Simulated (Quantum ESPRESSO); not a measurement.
# MoP (P-6m2): coupling and resistivity with EPW, part 3 of 5

Wanted: λ, Tc and ρ(T) of MoP (P-6m2) from Quantum ESPRESSO and EPW.

Quantum ESPRESSO 7.5; DFT LDA, scalar-relativistic, plane waves, PseudoDojo 0.4.1 norm-conserving pseudopotentials.

So far. Step 3 (Ground state): The Fermi level lies at 17.84 eV and the pressure is -0.012 GPa. Step 4 (Phonons on the coarse mesh): The lowest mode off the zone centre lies at 105 cm⁻¹ and the highest of all solved modes at 457 cm⁻¹, so the solved wavevectors are stable. The acoustic modes at the centre lie within 8.0 cm⁻¹ of zero before the sum rule is imposed.

### Step 7. Wannier functions and couplings

Projections Mo s, d and P s, p start 10 Wannier functions; states up to 2.5 eV over the Fermi level are frozen, and the projected functions are kept without the localisation step. Hamiltonian, force constants and couplings go to real space.

The input, epw1.in:

```
--
&inputepw
   prefix = 'x'
   outdir = './tmp'
   dvscf_dir = './save'
   elph = .true.
   etf_mem = 1
   nbndsub = 10
   bands_skipped = 'exclude_bands = 1-4'
   use_ws = .true.
   vme = 'wannier'
   asr_typ = 'crystal'
   nk1 = 8
   nk2 = 8
   nk3 = 6
   nq1 = 4
   nq2 = 4
   nq3 = 3
   amass(1) = 95.95
   amass(2) = 30.9738
   epwwrite = .true.
   epwread = .false.
   wannierize = .true.
   num_iter = 0
   dis_win_max = 57.84
   dis_froz_max = 20.336
   proj(1) = 'Mo:s;d'
   proj(2) = 'P:s;p'
   wdata(1) = 'dis_num_iter = 600'
   wdata(2) = 'guiding_centres = .true.'
   wdata(3) = 'num_print_cycles = 50'
   wdata(4) = 'dis_mix_ratio = 0.7'
   band_plot = .true.
   filkf = 'path.dat'
   filqf = 'path.dat'
   fsthick = 100.0
   efermi_read = .true.
   fermi_energy = 17.8357
/
```

Run with:

```sh
$ OMP_NUM_THREADS=1 mpirun -n 8 epw.x -nk 8 -in epw1.in > epw1.out
```

Log:

```text
[the first part of the log is left out]
     Number of WS vectors for phonons      123
     Number of WS vectors for electron-phonon      119
     Maximum number of cores for efficient parallelization      238
     Inside velocity step 1
     Velocity matrix elements calculated
     Writing Hamiltonian, Dynamical matrix and EP vertex in Wann rep to file
     ===================================================================
     Memory usage:  VmHWM =       469Mb
                   VmPeak =       940Mb
     ===================================================================
     Using q-mesh file: path.dat
     WARNING: q-point weigths do not add up to 1 [loadqmesh_serial]
     Size of q point mesh for interpolation:         45
     Using k-mesh file: path.dat
     WARNING: k-point weigths do not add up to 1 [loadkmesh_para]
     Size of k point mesh for interpolation:         45
     Fermi energy coarse grid =  17.914673 eV
     ===================================================================
     Fermi energy is read from the input file: Ef =  17.835700 eV
     ===================================================================
     Skipping    4 occupied bands:
     The Fermi level will be determined with  11.00000 electrons
              ibndmin =     1  ebndmin =     3.695 eV
              ibndmax =    10  ebndmax =    31.219 eV
     Number of ep-matrix elements per pool :         3600 ~=   28.12 Kb (@ 8 bytes/ DP)
     We only need to compute       45 q-points
     ===================================================================
     Memory usage:  VmHWM =       469Mb
                   VmPeak =       940Mb
     ===================================================================
```

Run time: 11 min. Hardware: 8 MPI ranks of Arm Neoverse V2, shared host; 84 min of CPU time.

Numbers from this step:

```
r.m.s. error of the interpolated bands from 2 eV under to 1 eV over the Fermi level : 7.8 meV
largest error in that range                                                         : 46 meV
lowest interpolated frequency on the path                                           : 0 cm⁻¹
```

Electronic bands along the path, in eV, zero at the Fermi level; # counts the bands kept:

```
          point     #3     #4     #5     #6     #7    #8    #9   #10
              Γ  -3.45  -3.45  -0.72   0.26   0.26  4.23  4.23  5.61
        halfway  -3.52  -3.09  -2.50  -0.13   1.78  2.78  3.33  7.17
              M  -4.11  -3.97  -1.27  -0.48   1.75  2.44  4.73  6.18
0.40 of the way  -4.33  -4.04  -1.13  -0.94   1.23  2.10  5.53  7.06
              K  -5.42  -3.91  -1.64  -0.11   0.66  0.78  7.06  8.97
0.45 of the way  -3.65  -3.47  -2.21  -0.59   1.27  2.42  4.43  7.96
              Γ  -3.45  -3.45  -0.72   0.26   0.26  4.23  4.23  5.61
        halfway  -3.02  -3.02  -1.30  -1.30  -0.37  4.37  4.37  6.36
              A  -2.83  -2.83  -1.82  -1.82   1.32  2.98  2.98  7.99
        halfway  -4.07  -3.87  -2.40  -0.52   1.70  2.56  5.06  8.84
              L  -5.39  -4.59  -1.11   1.46   1.86  3.68  5.18  6.27
```

The same for Wannier interpolation:

```csv
point,#3,#4,#5,#6,#7,#8,#9,#10
Γ,-3.45,-3.45,-0.72,0.26,0.26,4.34,4.35,10.18
M,-4.11,-3.97,-1.27,-0.48,1.75,2.44,5.80,12.15
K,-5.56,-3.91,-1.64,-0.11,0.70,0.78,7.25,12.90
Γ,-3.45,-3.45,-0.72,0.26,0.26,4.34,4.35,10.18
A,-2.83,-2.83,-1.82,-1.82,1.32,4.06,4.07,12.15
L,-5.39,-4.59,-1.11,1.46,1.86,4.57,7.34,10.16
```

The first set of electronic bands as a text plot (rows in eV, shown from -8.0 to 6.8 only):

```
    6.5 |  **    **** *  *    *        *       ***            ***
    5.9 |**          *         **       *******             ***
    5.3 |              **        *                        **   **
    4.7 |         *****           *        *****         *
    4.0 |***    **                     ****     **      *
    3.4 |  *****                   *  **          *    *      ***
    2.8 |   ****                   ****            ****** ****
    2.2 |   **  *********      **** ***                  *
    1.6 |  *  **** ****  *    *   **   *            *************
    1.0 |              ******* ***      **        **          *
    0.3 |****             *  **       ******    **           *
   -0.3 |    *********    ****     ***      ** *          ***
   -0.9 |**           ****    *****     *******          *      *
   -1.5 |  *      *****  *********     *       **** *****     **
   -2.1 |   *   **                *   *            * *********
   -2.7 |    ***                   ***         *********
   -3.4 |*********                *************        ***
   -4.0 |        *****************                        ***
   -4.6 |****          ***    ***     ********              *****
   -5.2 |    *            ****      **        *               ***
   -5.8 |     ***                 **           *
   -6.5 |        *         **  ***              **          *****
   -7.1 |         ***  ****  **                   *      ***
   -7.7 |            **                            *   **
         Γ           M      K             Γ         A           L
```

The phonon branches at the labelled points (cm⁻¹):

| point | branch 1 | branch 2 | branch 3 | branch 4 | branch 5 | branch 6 |
| --- | --- | --- | --- | --- | --- | --- |
| Γ | 0 | 0 | 0 | 415 | 417 | 417 |
| halfway | 105 | 142 | 187 | 392 | 406 | 445 |
| M | 130 | 208 | 239 | 363 | 393 | 450 |
| 0.40 of the way | 156 | 209 | 238 | 361 | 393 | 444 |
| K | 197 | 212 | 236 | 357 | 392 | 432 |
| 0.45 of the way | 141 | 169 | 207 | 381 | 403 | 445 |
| Γ | 0 | 0 | 0 | 415 | 417 | 417 |
| halfway | 126 | 126 | 198 | 374 | 374 | 446 |
| A | 207 | 207 | 299 | 309 | 309 | 464 |
| halfway | 211 | 227 | 267 | 330 | 361 | 433 |
| L | 187 | 222 | 257 | 349 | 399 | 428 |

The phonon branches as a text plot (rows in cm⁻¹):

```
    454 |     *********           *            **********
    435 |   **         *********** ****     ***          ********
    415 |*******                   *********
    396 |    **************************     ***               ***
    377 |       ***              **            *            **
    357 |          **************               **       ***   **
    338 |                                         *     * *****
    319 |                                          * *****
    299 |                                          ****
    280 |                                         *    ***
    261 |                                                 *******
    241 |         *************                 **
    222 |        *             ***                     **********
    203 |       * *************** *            *   *****  ****
    184 |     ** *       **   *  * *              *           ***
    164 |    *  *      **      **** **
    145 |     **      *           **          * **
    126 |   **  ******             ****        *
    106 |     **                    **      **
     87 |  ***                        **      *
     68 |  **                          *    **
     48 | **                           *** *
     29 | *                             ** *
     10 |*                                *
         Γ           M      K             Γ         A           L
```

Near the Fermi level the interpolated bands miss those of pw.x by 8 meV r.m.s. and 46 meV at most, each level matched to the nearest interpolated one; the r.m.s. value is under the 60 meV set for going on.

### Step 8. Coupling and Tc: fine k 16×16×14, q 8×8×7, width 0.15 eV, window 0.61 eV

The couplings are interpolated to a fine mesh near the Fermi level; their sum gives α²F and λ, and the linearised gap equation gives Tc.

The input, a2f-1.in:

```
--
&inputepw
   prefix = 'x'
   outdir = './tmp'
   dvscf_dir = './save'
   elph = .true.
   etf_mem = 1
   nbndsub = 10
   bands_skipped = 'exclude_bands = 1-4'
   use_ws = .true.
   vme = 'wannier'
   asr_typ = 'crystal'
   nk1 = 8
   nk2 = 8
   nk3 = 6
   nq1 = 4
   nq2 = 4
   nq3 = 3
   amass(1) = 95.95
   amass(2) = 30.9738
   epwwrite = .false.
   epwread = .true.
   wannierize = .false.
   nkf1 = 16
   nkf2 = 16
   nkf3 = 14
   nqf1 = 8
   nqf2 = 8
   nqf3 = 7
   mp_mesh_k = .true.
   ephwrite = .true.
   eliashberg = .true.
   liso = .true.
   limag = .true.
   tc_linear = .true.
   tc_linear_solver = 'lapack'
   fsthick = 0.61
   degaussw = 0.15
   degaussq = 0.5
   nqstep = 500
   muc = 0.13
   wscut = 0.3
   nsiter = 500
   nstemp = 7
   temps = 0.5 1.0 2.0 4.0 8.0 16.0 32.0
/
```

Run with:

```sh
$ OMP_NUM_THREADS=1 mpirun -n 8 epw.x -nk 8 -in a2f-1.in > a2f-1.out
```

Log:

```text
[the first part of the log is left out]
            Electron smearing (eV) =    0.150000000000000D+00
                 Fermi window (eV) =    0.610000000000000D+00
     Finish writing .ephmat files
     ===================================================================
     Memory usage:  VmHWM =        55Mb
                   VmPeak =       532Mb
     ===================================================================
     Finish writing dos file x.dos
     Finish writing phdos files x.phdos and x.phdos_proj
     ===================================================================
     Solve isotropic Eliashberg equations
     ===================================================================
     Finish reading freq file
                  Fermi level (eV) =     1.7766188658E+01
     DOS(states/spin/eV/Unit Cell) =     4.2209386025E-01
            Electron smearing (eV) =     1.5000000000E-01
                 Fermi window (eV) =     6.1000000000E-01
     Nr irreducible k-points within the Fermi shell =       196 out of       408
           2 bands within the Fermi window
     Finish reading egnv file
     Max nr of q-points =       218
     Finish reading ikmap files
     Start reading .ephmat files
     Finish reading .ephmat files
     a2f file is not found to estimate initial gap: calculating a2f files
     Finish reading a2f file
     Electron-phonon coupling strength =    0.2979263
     Estimated Tc using McMillan expression =   0.0244 K for muc =   0.1300
     Estimated Tc using Allen-Dynes modified McMillan expression =   0.0246 K
     Estimated Tc using SISSO machine learning model =   0.0279 K
     Estimated w_log =  29.9153 meV
     Estimated BCS superconducting gap using McMillan Tc =   0.0037 meV
     WARNING WARNING WARNING
     The code may crash since tempsmin =    0.500 K is larger than McMillan Tc =     0.024 K
     Start: Solving (isotropic) linearized Eliashberg equation with solver = lapack
     For the first Temp.    0.50  K
       Total number of frequency points nsiw(     1) =   1108
       Cutoff frequency wscut =     0.3001
     Superconducting transition temp. Tc is the one which has Max. eigenvalue close to 1
      -----------------------------------------------------------------
             Temp.       Max.         nsiw     wscut    Nr. of iters
             (K)       eigenvalue    (itemp)   (eV)      to Converge
      -----------------------------------------------------------------
             0.50      0.7834943     1108      0.3001        1
             1.00      0.6694848      554      0.3002        1
             2.00      0.5562472      277      0.3005        1
             4.00      0.4443919      139      0.3021        1
             8.00      0.3335659       69      0.3010        1
            16.00      0.2267961       35      0.3075        1
            32.00      0.1237556       17      0.3032        1
      -----------------------------------------------------------------
     Finish: Solving (isotropic) linearized Eliashberg equation
```

The job ended after 59 s (8 MPI ranks).

This step gave:

```
coupling constant λ                  : 0.2979
log mean phonon energy ħω_log        : 29.92 meV
density of states at the Fermi level : 0.4221 states/eV a spin and cell
Fermi level on the fine mesh         : 17.77 eV
```

A2F against phonon energy; read off at these points:

| phonon energy (meV) | a2F |
| --- | --- |
| 0.1 | 0 |
| 1.6 | 0 |
| 3.7 | 0 |
| 5.2 | 0 |
| 6.7 | 0.0015 |
| 8.7 | 0.0016 |
| 10.2 | 0.0232 |
| 11.7 | 0.0055 |
| 13.8 | 0.0176 |
| 15.3 | 0.0113 |
| 17.3 | 0.0563 |
| 18.8 | 0.102 |
| 20.3 | 0.0612 |
| 22.3 | 0.238 |
| 22.8 | 0.378 |
| 23.9 | 0.134 |
| 24.9 | 0.256 |
| 25.4 | 0.236 |
| 27.4 | 0.115 |
| 28.9 | 0.255 |
| 29.4 | 0.334 |
| 30.4 | 0.0406 |
| 32.4 | 0.105 |
| 34.0 | 0.0082 |
| 35.5 | 0.0107 |
| 37.5 | 0 |
| 39.0 | 0.0013 |
| 40.5 | 0.0035 |
| 42.5 | 0.0174 |
| 44.1 | 0.0439 |
| 45.6 | 0.192 |
| 47.6 | 0.205 |
| 48.1 | 0.276 |
| 49.1 | 0.220 |
| 51.1 | 0.141 |
| 52.6 | 0.362 |
| 54.1 | 0.211 |
| 56.2 | 0.0542 |
| 57.7 | 0.0071 |
| 59.2 | 0 |
| 61.2 | 0 |
| 62.7 | 0 |

λ = 0.298 and ħω_log = 29.9 meV. The eigenvalue stays under 1 down to 0.5 K.

### Step 9. Resistivity: fine k 20×20×16, q 10×10×8, adaptive width, window 0.32 eV

The Boltzmann equation is solved by iteration on a fine mesh; only states within the window around the Fermi level enter.

The input, bte-1.in:

```
--
&inputepw
   prefix = 'x'
   outdir = './tmp'
   dvscf_dir = './save'
   elph = .true.
   etf_mem = 1
   nbndsub = 10
   bands_skipped = 'exclude_bands = 1-4'
   use_ws = .true.
   vme = 'wannier'
   asr_typ = 'crystal'
   nk1 = 8
   nk2 = 8
   nk3 = 6
   nq1 = 4
   nq2 = 4
   nq3 = 3
   amass(1) = 95.95
   amass(2) = 30.9738
   epwwrite = .false.
   epwread = .true.
   wannierize = .false.
   nkf1 = 20
   nkf2 = 20
   nkf3 = 16
   nqf1 = 10
   nqf2 = 10
   nqf3 = 8
   mp_mesh_k = .true.
   scattering = .true.
   iterative_bte = .true.
   epmatkqread = .false.
   assume_metal = .true.
   int_mob = .false.
   carrier = .false.
   ngaussw = -99
   mob_maxiter = 200
   broyden_beta = 0.7
   fsthick = 0.32
   degaussw = 0.0
   nstemp = 6
   temps = 150 200 273 300 400 500
   restart = .false.
   selecqread = .false.
/
```

Run with:

```sh
$ OMP_NUM_THREADS=1 mpirun -n 8 epw.x -nk 8 -in bte-1.in > bte-1.out
```

Log:

```text
[the first part of the log is left out]
     =============================================================================================
     Start solving iterative Boltzmann Transport Equation
     =============================================================================================
     Iteration number:         1
     =============================================================================================
       Temp     Fermi        DOS        Population SR                 Conductivity
        [K]      [eV]    [states/Ry] [carriers per cell]               [Ohm.cm]^-1
     =============================================================================================
      150.000  17.7755   0.10917E+01   0.62172E-14    0.118311E+06   -0.214297E-02    0.000000E+00
                                       0.35323E-14   -0.214297E-02    0.118311E+06    0.000000E+00
                                       0.00000E+00    0.000000E+00    0.000000E+00    0.142230E+06
      200.000  17.7760   0.67175E+00  -0.87708E-14    0.104013E+06   -0.188400E-02    0.000000E+00
                                       0.34663E-14   -0.188400E-02    0.104013E+06    0.000000E+00
                                       0.00000E+00    0.000000E+00    0.000000E+00    0.123367E+06
      273.000  17.7766   0.37501E+00   0.00000E+00    0.824122E+05   -0.149274E-02    0.000000E+00
                                       0.40793E-16   -0.149274E-02    0.824122E+05    0.000000E+00
                                       0.00000E+00    0.000000E+00    0.000000E+00    0.102061E+06
      300.000  17.7768   0.31823E+00  -0.11546E-13    0.758969E+05   -0.137472E-02    0.000000E+00
                                       0.18721E-14   -0.137472E-02    0.758969E+05    0.000000E+00
                                       0.00000E+00    0.000000E+00    0.000000E+00    0.954745E+05
      400.000  17.7774   0.17555E+00  -0.13323E-14    0.581015E+05   -0.105239E-02    0.000000E+00
                                       0.23721E-15   -0.105239E-02    0.581015E+05    0.000000E+00
                                       0.00000E+00    0.000000E+00    0.000000E+00    0.758540E+05
      500.000  17.7783   0.81792E-01   0.39968E-14    0.470766E+05   -0.852700E-03    0.000000E+00
                                       0.29330E-15   -0.852700E-03    0.470766E+05    0.000000E+00
                                       0.00000E+00    0.000000E+00    0.000000E+00    0.620727E+05
                                                      0.142230E+06    Max error
     [...]
     Iteration number:        18
     =============================================================================================
       Temp     Fermi        DOS        Population SR                 Conductivity
        [K]      [eV]    [states/Ry] [carriers per cell]               [Ohm.cm]^-1
     =============================================================================================
      150.000  17.7755   0.10917E+01   0.95479E-14    0.118805E+06   -0.215191E-02    0.000000E+00
                                       0.22640E-15   -0.215191E-02    0.118805E+06    0.000000E+00
                                       0.00000E+00    0.000000E+00    0.000000E+00    0.144401E+06
      200.000  17.7760   0.67175E+00  -0.18541E-13    0.104471E+06   -0.189228E-02    0.000000E+00
                                       0.93892E-16   -0.189228E-02    0.104471E+06    0.000000E+00
                                       0.00000E+00    0.000000E+00    0.000000E+00    0.125297E+06
      273.000  17.7766   0.37501E+00  -0.35527E-14    0.827860E+05   -0.149951E-02    0.000000E+00
                                       0.26297E-15   -0.149951E-02    0.827860E+05    0.000000E+00
                                       0.00000E+00    0.000000E+00    0.000000E+00    0.103623E+06
      300.000  17.7768   0.31823E+00   0.11546E-13    0.762424E+05   -0.138098E-02    0.000000E+00
                                      -0.15142E-14   -0.138098E-02    0.762424E+05    0.000000E+00
                                       0.00000E+00    0.000000E+00    0.000000E+00    0.969178E+05
      400.000  17.7774   0.17555E+00  -0.42188E-14    0.583663E+05   -0.105719E-02    0.000000E+00
                                       0.79686E-15   -0.105719E-02    0.583663E+05    0.000000E+00
                                       0.00000E+00    0.000000E+00    0.000000E+00    0.769496E+05
      500.000  17.7783   0.81792E-01   0.22204E-15    0.472907E+05   -0.856578E-03    0.000000E+00
                                       0.27053E-15   -0.856578E-03    0.472907E+05    0.000000E+00
                                       0.00000E+00    0.000000E+00    0.000000E+00    0.629358E+05
                                                      0.805972E-06    Max error
```

It took 58 s on 8 MPI ranks.

This step gave:

```yaml
iterations: 18
resistivity_at_300_k: 12.18 μΩ cm
```

Resistivity, by row:

```
T (K)  rho_xx (μΩ cm)  rho_yy  rho_zz  relaxation-time approximation, mean of the axes (μΩ cm)
  150           8.417   8.417   6.925                                                    7.472
  200           9.572   9.572   7.981                                                    8.509
  273           12.08   12.08    9.65                                                    10.61
  300           13.12   13.12   10.32                                                    11.47
  400           17.13   17.13      13                                                    14.86
  500           21.15   21.15   15.89                                                    18.33
```

ρ(300 K) = 12.2 μΩ cm, mean of the axes; the relaxation-time start gave 11.5. One mesh does not show convergence. The largest adaptive width printed is 0.56 eV, against a window of 0.32 eV outside which no state is counted.

(Part 3 of 5 ends here.)

[The logs of pw.x and epw.x are selected lines.]

[Logs are printed without paths, hosts, clocks, repeated set-up lines and the standing remarks that a program may print on its own settings, such as how far it seeks lower states.]

[Hosts, paths, dates, database ids (printed as entryN), source tags and the programs' standing remarks are cut or masked in the printed files.]
